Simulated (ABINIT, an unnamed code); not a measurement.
# SrTiO3 (Tausonite): changed settings of a GW run in ABINIT

What do changed inputs do to GW on SrTiO3 (Tausonite)?

Calculated with ABINIT 10.8.3; PBE and many-body steps on it, plane waves.

**1. Starting point**

The structure is cubic, space group Pm-3m (No. 221). Conventional cell: a = 3.905 Å, b = 3.905 Å, c = 3.905 Å, α = 90.00°, β = 90.00°, γ = 90.00°. Sr has 12 O at 2.76 Å nearest. Ti has 6 O at 1.95 Å nearest. Nearest to O lie 2 Ti at 1.95 Å and 4 Sr at 2.76 Å. Farther neighbours and most contacts between anions are not listed.

The cell and positions come from the Crystallography Open Database and are kept as given unless a step says otherwise.

**2. Screening, 4×4×4 mesh, 238 bands, screening to 212.2 eV**

This step: ABINIT 10.8.3; RPA screening on PBE, plane waves, norm-conserving pseudopotentials.

The RPA dielectric matrix is built and inverted for each q.

File run.abi:

```
acell 3*1.0 Angstrom
rprim 
  3.905280000000 0.000000000000 0.000000000000
  0.000000000000 3.905280000000 0.000000000000
  0.000000000000 0.000000000000 3.905280000000
ntypat 3
znucl 38 22 8
natom 5
typat 1 2 3 3 3
xred 
  0.500000000000 0.500000000000 0.500000000000
  0.000000000000 0.000000000000 0.000000000000
  0.500000000000 0.000000000000 0.000000000000
  0.000000000000 0.500000000000 0.000000000000
  0.000000000000 0.000000000000 0.500000000000
pp_dirpath "pseudos"
pseudos "Sr.upf, Ti.upf, O.upf"
ecut 38
ngkpt 4 4 4
nshiftk 1
shiftk 0 0 0
kptopt 1
chksymbreak 0
istwfk *1
occopt 1
irdwfk 1
optdriver 3
nband 238
ecuteps 7.8
inclvkb 2
awtr 1
symchi 1
indata_prefix "in"
outdata_prefix "out"
tmpdata_prefix "tmp"
```

On the command line:

```sh
OMP_NUM_THREADS=1 mpirun -n 4 abinit run.abi > log
```

What it wrote:

```text
.Version 10.8.3 of ABINIT. v10.8.2 released Aug 2026.

 Symmetries : space group Pm -3 m (#221); Bravais cP (primitive cubic)
[... echo of the input left out ...]
== DATASET  1 ==================================================================
-   mpi_nproc: 4, omp_nthreads: 1 (-1 if OMP is not activated)

--- !DatasetInfo
iteration_state: {dtset: 1, }
dimensions: {natom: 5, nkpt: 10, mband: 238, nsppol: 1, nspinor: 1, nspden: 1, mpw: 4632, }
cutoff_energies: {ecut:  38.0, pawecutdg:  -1.0, }
electrons: {nelect:   4.00000000E+01, charge:   0.00000000E+00, occopt:   1.00000000E+00, tsmear:   1.00000000E-02, }

 SCREENING: Calculation of the susceptibility and dielectric matrices

 Based on a program developped by R.W. Godby, V. Olevano, G. Onida, and L. Reining.
 Incorporated in ABINIT by V. Olevano, G.-M. Rignanese, and M. Torrent.
.Using double precision arithmetic ; gwpc =  8

[... cell and pseudopotentials left out ...]
--------------------------------------------------------------------------------

 ==== K-mesh for the wavefunctions ====
 Number of points in the irreducible wedge :    10
[... list of points left out ...]
 Together with 48 symmetry operations and time-reversal symmetry
 yields    64 points in the full Brillouin Zone.

 ==== Q-mesh for the screening function ====
 Number of points in the irreducible wedge :    10
[... list of points left out ...]
 Together with 48 symmetry operations and time-reversal symmetry
 yields    64 points in the full Brillouin Zone.

 setmesh: FFT mesh size selected  =    30x   30x   30
          total number of points  =        27000

 vcoul_init : cutoff-mode = AUXILIARY_FUNCTION
 q-points for optical limit:   1
     1)      0.000010    0.000020    0.000030

- screening: taking advantage of time-reversal symmetry
- Maximum band index for partially occupied states nbvw = 20
- Remaining bands to be divided among processors   nbcw = 218
- Number of bands treated by each node ~54

 Number of electrons calculated from density =   40.0000; Expected =   40.0000
 average of density, n =  0.099519
 r_s =    1.3387
 omega_plasma =   30.4305 [eV]

 calculating chi0 at frequencies [eV] :
  1    0.000000E+00    0.000000E+00
  2    0.000000E+00    3.043050E+01

--------------------------------------------------------------------------------
  q-point number  1        q = ( 0.000000, 0.000000, 0.000000) [r.l.u.]
--------------------------------------------------------------------------------
[... chi0 elements left out ...]
 For q-point:  0.000010 0.000020 0.000030
  dielectric constant =   6.3893
  dielectric constant without local fields =   6.7766

  Average fulfillment of the sum rule on Im[epsilon] for q-point    1 :     78.78  [%]
[... wings left out ...]
  q-point number  2        q = ( 0.250000, 0.000000, 0.000000) [r.l.u.]
--------------------------------------------------------------------------------
[... chi0 elements left out ...]
  Average fulfillment of the sum rule on Im[epsilon] for q-point    2 :     85.50  [%]

 [... 8 further q-points ...]
```

Run time: 4.2 min. Hardware: 4 MPI ranks of Arm Neoverse V2, shared host; peak memory 1.9 GiB.

This step gave:

```yaml
eps_infinity_with_local_fields_on_this_mesh_along_the_program_s_q_direction: 6.389
the_same_without_local_fields: 6.777
plasma_frequency: 30.43 eV
plane_waves_in_the_screening_matrix: 437
```

Local fields lower ε∞ by 6 %. On a Γ-centred mesh this coarse the value itself is usually too large, while a short band sum pulls it down.

**3. Base**

The self-energy is evaluated for the states that the input lists, and the levels follow from it, in one-shot runs by the linearised quasiparticle equation.

This step: G0W0 on PBE, plane waves, norm-conserving pseudopotentials.

Edit run.abi of step 2 so:

```diff
@@ -26,8 +26,17 @@
 irdwfk 1
-optdriver 3
+optdriver 4
 nband 238
+gwcalctyp 0
+ecutsigx 38
+symsigma 1
+nkptgw 2
+kptgw 
+  0.5000000000 0.5000000000 0.5000000000
+  0.0000000000 0.0000000000 0.0000000000
+bdgw 
+  18 23
+  18 23
 ecuteps 7.8
-inclvkb 2
-awtr 1
-symchi 1
+irdscr 1
+ppmodel 1
 indata_prefix "in"
```

What it wrote:

```text
.Version 10.8.3 of ABINIT. v10.8.2 released Aug 2026.

 Symmetries : space group Pm -3 m (#221); Bravais cP (primitive cubic)
[... echo of the input left out ...]
== DATASET  1 ==================================================================
-   mpi_nproc: 4, omp_nthreads: 1 (-1 if OMP is not activated)

--- !DatasetInfo
iteration_state: {dtset: 1, }
dimensions: {natom: 5, nkpt: 10, mband: 238, nsppol: 1, nspinor: 1, nspden: 1, mpw: 4632, }
cutoff_energies: {ecut:  38.0, pawecutdg:  -1.0, }
electrons: {nelect:   4.00000000E+01, charge:   0.00000000E+00, occopt:   1.00000000E+00, tsmear:   1.00000000E-02, }

 SIGMA: Calculation of the GW corrections

 Based on a program developped by R.W. Godby, V. Olevano, G. Onida, and L. Reining.
 Incorporated in ABINIT by V. Olevano, G.-M. Rignanese, and M. Torrent.
.Using double precision arithmetic ; gwpc =  8

[... cell and pseudopotentials left out ...]
--------------------------------------------------------------------------------

 ==== K-mesh for the wavefunctions ====
 Number of points in the irreducible wedge :    10
[... list of points left out ...]
 Together with 48 symmetry operations and time-reversal symmetry
 yields    64 points in the full Brillouin Zone.

 ==== Q-mesh for screening function ====
 Number of points in the irreducible wedge :    10
[... list of points left out ...]
 Together with 48 symmetry operations and time-reversal symmetry
 yields    64 points in the full Brillouin Zone.

 vcoul_init : cutoff-mode = AUXILIARY_FUNCTION
 q-points for optical limit:   1
     1)      0.000010    0.000020    0.000030
 setmesh: FFT mesh size selected  =    45x   45x   45
          total number of points  =        91125

 Number of electrons calculated from density =   40.0000; Expected =   40.0000
 average of density, n =  0.099519
 r_s =    1.3387
 omega_plasma =   30.4305 [eV]

 === KS Band Gaps ===
  >>>> For spin  1
   Minimum direct gap =   2.2628 [eV], located at k-point      :   0.0000  0.0000  0.0000
   Fundamental gap    =   1.9077 [eV], Top of valence bands at :   0.5000  0.5000  0.5000
                                       Bottom of conduction at :   0.0000  0.0000  0.0000
 SIGMA fundamental parameters:
 PLASMON POLE MODEL  1
 number of plane-waves for SigmaX                 4457
 number of plane-waves for SigmaC and W            437
 number of plane-waves for wavefunctions          4457
 number of bands                                   238
 number of independent spin polarizations            1
 number of spinorial components                      1
 number of k-points in IBZ                          10
 number of q-points in IBZ                          10
 number of symmetry operations                      48
 number of k-points in BZ                           64
 number of q-points in BZ                           64
 number of frequencies for dSigma/dE                 9
 frequency step for dSigma/dE [eV]                0.25
 number of omega for Sigma on real axis              0
 max omega for Sigma on real axis  [eV]           0.00
 zcut for avoiding poles [eV]                     0.10

 EPSILON^-1 parameters (SCR file):
 dimension of the eps^-1 matrix on file            437
 dimension of the eps^-1 matrix used               437
 number of plane-waves for wavefunctions          4457
 number of bands                                   238
 number of q-points in IBZ                          10
 number of frequencies                               2
 number of real frequencies                          1
 number of imag frequencies                          1

 matrix elements of self-energy operator (all in [eV])

 Perturbative Calculation

--- !SelfEnergy_ee
iteration_state: {dtset: 1, }
kpoint     : [   0.500,    0.500,    0.500, ]
spin       : 1
KS_gap     :    4.517
QP_gap     :    6.373
Delta_QP_KS:    1.856
data: !SigmaeeData |
     Band     E0 <VxcDFT>   SigX SigC(E0)      Z dSigC/dE  Sig(E)    E-E0       E
       18   6.925 -20.195 -25.189   4.661   0.766  -0.306 -20.450  -0.255   6.670
       19   6.925 -20.195 -25.189   4.661   0.766  -0.306 -20.450  -0.255   6.670
       20   6.925 -20.195 -25.189   4.661   0.766  -0.306 -20.450  -0.255   6.670
       21  11.442 -21.983 -12.959  -6.859   0.739  -0.353 -20.382   1.601  13.043
       22  11.442 -21.983 -12.959  -6.859   0.739  -0.353 -20.382   1.601  13.043
       23  11.442 -21.983 -12.959  -6.859   0.739  -0.353 -20.382   1.601  13.043

--- !SelfEnergy_ee
iteration_state: {dtset: 1, }
kpoint     : [   0.000,    0.000,    0.000, ]
spin       : 1
KS_gap     :    2.263
QP_gap     :    3.854
Delta_QP_KS:    1.591
data: !SigmaeeData |
     Band     E0 <VxcDFT>   SigX SigC(E0)      Z dSigC/dE  Sig(E)    E-E0       E
[...]
21   8.833 -18.883 -11.450  -5.747   0.780  -0.282 -17.568   1.315  10.148
       22   8.833 -18.883 -11.450  -5.747   0.780  -0.282 -17.568   1.315  10.148
       23   8.833 -18.883 -11.450  -5.747   0.780  -0.282 -17.568   1.315  10.148

== END DATASET(S) ==============================================================
================================================================================

 -outvars: echo values of variables after computation  --------
           etotal      0.0000000000E+00
            nband         238
             nkpt          10
          spgroup         221
 [... the other variables as echoed above ...]

 Calculation completed.
```

The job ended after 56 s (4 MPI ranks; peak memory 2 GiB; 3.7 min of CPU time).

This step gave:

```yaml
g0w0_gap_on_the_points_computed: 3.478 eV
starting_gap_on_the_mesh: 1.908 eV
k_of_the_valence_top: 0.5, 0.5, 0.5
k_of_the_conduction_bottom: 0, 0, 0
z_at_the_valence_top: 0.766
z_at_the_conduction_bottom: 0.78
least_direct_g0w0_gap_on_the_computed_points: 3.854 eV
```

The gap on the mesh goes from 1.91 eV to 3.48 eV, a correction of +1.57 eV.

**4. Exchange cutoff of one hartree**

Edit run.abi of step 3 so:

```diff
@@ -29,3 +29,3 @@
 gwcalctyp 0
-ecutsigx 38
+ecutsigx 1
 symsigma 1
```

What it wrote:

```text
.Version 10.8.3 of ABINIT. v10.8.2 released Aug 2026.

 Symmetries : space group Pm -3 m (#221); Bravais cP (primitive cubic)
[... echo of the input left out ...]
== DATASET  1 ==================================================================
-   mpi_nproc: 4, omp_nthreads: 1 (-1 if OMP is not activated)

--- !DatasetInfo
iteration_state: {dtset: 1, }
dimensions: {natom: 5, nkpt: 10, mband: 238, nsppol: 1, nspinor: 1, nspden: 1, mpw: 4632, }
cutoff_energies: {ecut:  38.0, pawecutdg:  -1.0, }
electrons: {nelect:   4.00000000E+01, charge:   0.00000000E+00, occopt:   1.00000000E+00, tsmear:   1.00000000E-02, }

 SIGMA: Calculation of the GW corrections

 Based on a program developped by R.W. Godby, V. Olevano, G. Onida, and L. Reining.
 Incorporated in ABINIT by V. Olevano, G.-M. Rignanese, and M. Torrent.
.Using double precision arithmetic ; gwpc =  8

[... cell and pseudopotentials left out ...]
--------------------------------------------------------------------------------

 ==== K-mesh for the wavefunctions ====
 Number of points in the irreducible wedge :    10
[... list of points left out ...]
 Together with 48 symmetry operations and time-reversal symmetry
 yields    64 points in the full Brillouin Zone.

 ==== Q-mesh for screening function ====
 Number of points in the irreducible wedge :    10
[... list of points left out ...]
 Together with 48 symmetry operations and time-reversal symmetry
 yields    64 points in the full Brillouin Zone.

 vcoul_init : cutoff-mode = AUXILIARY_FUNCTION
 q-points for optical limit:   1
     1)      0.000010    0.000020    0.000030
 setmesh: FFT mesh size selected  =    24x   24x   24
          total number of points  =        13824

 Number of electrons calculated from density =   40.0000; Expected =   40.0000
[...]
number of omega for Sigma on real axis              0
 max omega for Sigma on real axis  [eV]           0.00
 zcut for avoiding poles [eV]                     0.10

 EPSILON^-1 parameters (SCR file):
 dimension of the eps^-1 matrix on file            437
 dimension of the eps^-1 matrix used                19
 number of plane-waves for wavefunctions          4457
 number of bands                                   238
 number of q-points in IBZ                          10
 number of frequencies                               2
 number of real frequencies                          1
 number of imag frequencies                          1

 matrix elements of self-energy operator (all in [eV])

 Perturbative Calculation

--- !SelfEnergy_ee
iteration_state: {dtset: 1, }
kpoint     : [   0.500,    0.500,    0.500, ]
spin       : 1
KS_gap     :    4.517
QP_gap     :    8.200
Delta_QP_KS:    3.683
data: !SigmaeeData |
     Band     E0 <VxcDFT>   SigX SigC(E0)      Z dSigC/dE  Sig(E)    E-E0       E
       18   6.925 -20.195 -16.246   4.018   0.824  -0.213 -13.627   6.568  13.493
       19   6.925 -20.195 -16.246   4.018   0.824  -0.213 -13.627   6.568  13.493
       20   6.925 -20.195 -16.246   4.018   0.824  -0.213 -13.627   6.568  13.493
[...]
--- !SelfEnergy_ee
iteration_state: {dtset: 1, }
kpoint     : [   0.000,    0.000,    0.000, ]
spin       : 1
KS_gap     :    2.263
QP_gap     :    3.761
Delta_QP_KS:    1.498
data: !SigmaeeData |
     Band     E0 <VxcDFT>   SigX SigC(E0)      Z dSigC/dE  Sig(E)    E-E0       E
[...]
22   8.833 -18.883  -4.006  -4.647   0.816  -0.225 -10.530   8.353  17.185
       23   8.833 -18.883  -4.006  -4.647   0.816  -0.225 -10.530   8.353  17.185

== END DATASET(S) ==============================================================
================================================================================

 -outvars: echo values of variables after computation  --------
           etotal      0.0000000000E+00
            nband         238
             nkpt          10
          spgroup         221
 [... the other variables as echoed above ...]

 Calculation completed.
```

Wall time 4.5 s (4 MPI ranks); peak memory 0.83 GiB.

The run ended normally, though the input holds a fault or crude settings.

The fault put into this input: exchange cutoff of one hartree. It printed a gap of 3.69 eV, an artefact of the input.

**5. The runs together**

Times are wall times on 4 MPI ranks of Arm Neoverse V2, shared host, good to a factor of about two. A run's time includes the screening step that it read.

| run | mesh | bands | screening cutoff (eV) | DFT gap (eV) | gap on the mesh (eV) | direct (eV) | ε∞ used | time |
| --- | --- | --- | --- | --- | --- | --- | --- | --- |
| base | 4×4×4 | 238 | 212.2 | 1.908 | 3.478 | 3.854 | 6.39 | 5.1 min |

**6. What came out**

```
base         : 3.478 eV
known limits : not at the basis limit; no spin-orbit coupling; coarse k mesh
```

What this shows: Bands and cutoff are finite, so the gap is not at the basis limit. The miss can reach some tenths of an eV and take either sign; the mesh is an error of its own. In the G0W0 run levels were corrected at 2 k points alone, so a gap called «on the mesh» is the least over those, and an edge elsewhere would be missed. The 4×4×4 mesh is coarse for this cell, which bears on the long-range parts of exchange and screening. This is the ideal cubic cell; many perovskites, halides above all, are cubic only on average, and local tilts or off-centring can widen the gap. The many-body steps are scalar-relativistic: spin-orbit coupling is not in them.

[Paths, hosts, dates, memory and timing lines, banners, echoed tables and standing remarks are left out of the program output.]

[Logs are printed without paths, hosts, clocks, repeated set-up lines and the standing remarks that a program may print on its own settings, such as how far it seeks lower states.]

[Runs of the session that timed out or met a known fault of the program may be left out.]

[Hosts, paths, dates, database ids (printed as entryN), source tags and the programs' standing remarks are cut or masked in the printed files.]

[G0W0 gaps are taken among the corrected bands and points alone; a level outside them can change the order at an edge.]

[Where the unnamed code stands beside ABINIT at settings called matched, ABINIT's density can come from a denser mesh and the files from another edition; pairs whose starting gaps differed by over 0.03 eV were left out, so agreement reads better than it is.]
